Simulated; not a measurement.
All by the program, PBE, independent particles, without spin-orbit coupling, without spin polarisation; meshes and broadenings differ.

Task: Order these by electronic dielectric constant ε∞ (mean of the axes), highest first.
A. AgBr (Fm-3m), 23.6 Å³ an atom
B. CsPbBr3 (Pm-3m), 40.5 Å³ an atom
C. LiBr (Fm-3m), 20.8 Å³ an atom
D. RbBr (Fm-3m), 40.2 Å³ an atom

Result: A (6.41), B (5.13), C (3.73), D (2.82).

For reference: LiBr, least direct gap 4.94 eV, ε∞ = 3.73 along the first axis, strongest peak along the first axis at 7.57 eV; RbBr, least direct gap 4.36 eV, ε∞ = 2.82 along the first axis, strongest peak along the first axis at 7.18 eV; AgBr, least direct gap 2.61 eV, ε∞ = 6.41 along the first axis, strongest peak along the first axis at 4.49 eV; CsPbBr3, least direct gap 1.52 eV, ε∞ = 5.13 along the first axis, strongest peak along the first axis at 3.94 eV.

Wall times in the study that this comes from, which may hold more runs than are used here (PBE, cutoff 420 eV), on shared hosts:

| run | formula | atoms | k-mesh | dense mesh | hardware | wall time |
| --- | --- | --- | --- | --- | --- | --- |
| SCF and bands | LiBr | 2 | 7×7×7 | – | 4 threads of Intel Xeon Platinum 8259CL at 2.50GHz (Skylake/Cascade Lake) | 5.5 s |
| SCF and optical response | LiBr | 2 | 7×7×7 | 8×8×8 | 4 threads of Intel Xeon Platinum 8259CL at 2.50GHz (Skylake/Cascade Lake) | 2.9 s |
| SCF and bands | RbBr | 2 | 6×6×6 | – | 4 threads of AMD EPYC 7R43 (Zen 3) | 1.4 s |
| SCF and optical response | RbBr | 2 | 6×6×6 | 10×10×10 | 4 threads of AMD EPYC 7R43 (Zen 3) | 8.5 s |
| SCF and bands | AgBr | 2 | 7×7×7 | – | 4 threads of Intel Xeon Platinum 8375C at 2.90GHz (Ice Lake) | 1.9 s |
| SCF and optical response | AgBr | 2 | 7×7×7 | 8×8×8 | 4 threads of Intel Xeon Platinum 8375C at 2.90GHz (Ice Lake) | 4.3 s |
| SCF and bands | CsPbBr3 | 5 | 4×4×4 | – | 4 threads of Arm Neoverse V1 | 4.1 s |
| SCF and optical response | CsPbBr3 | 5 | 4×4×4 | 4×4×4 | 4 threads of Arm Neoverse V1 | 24 s |
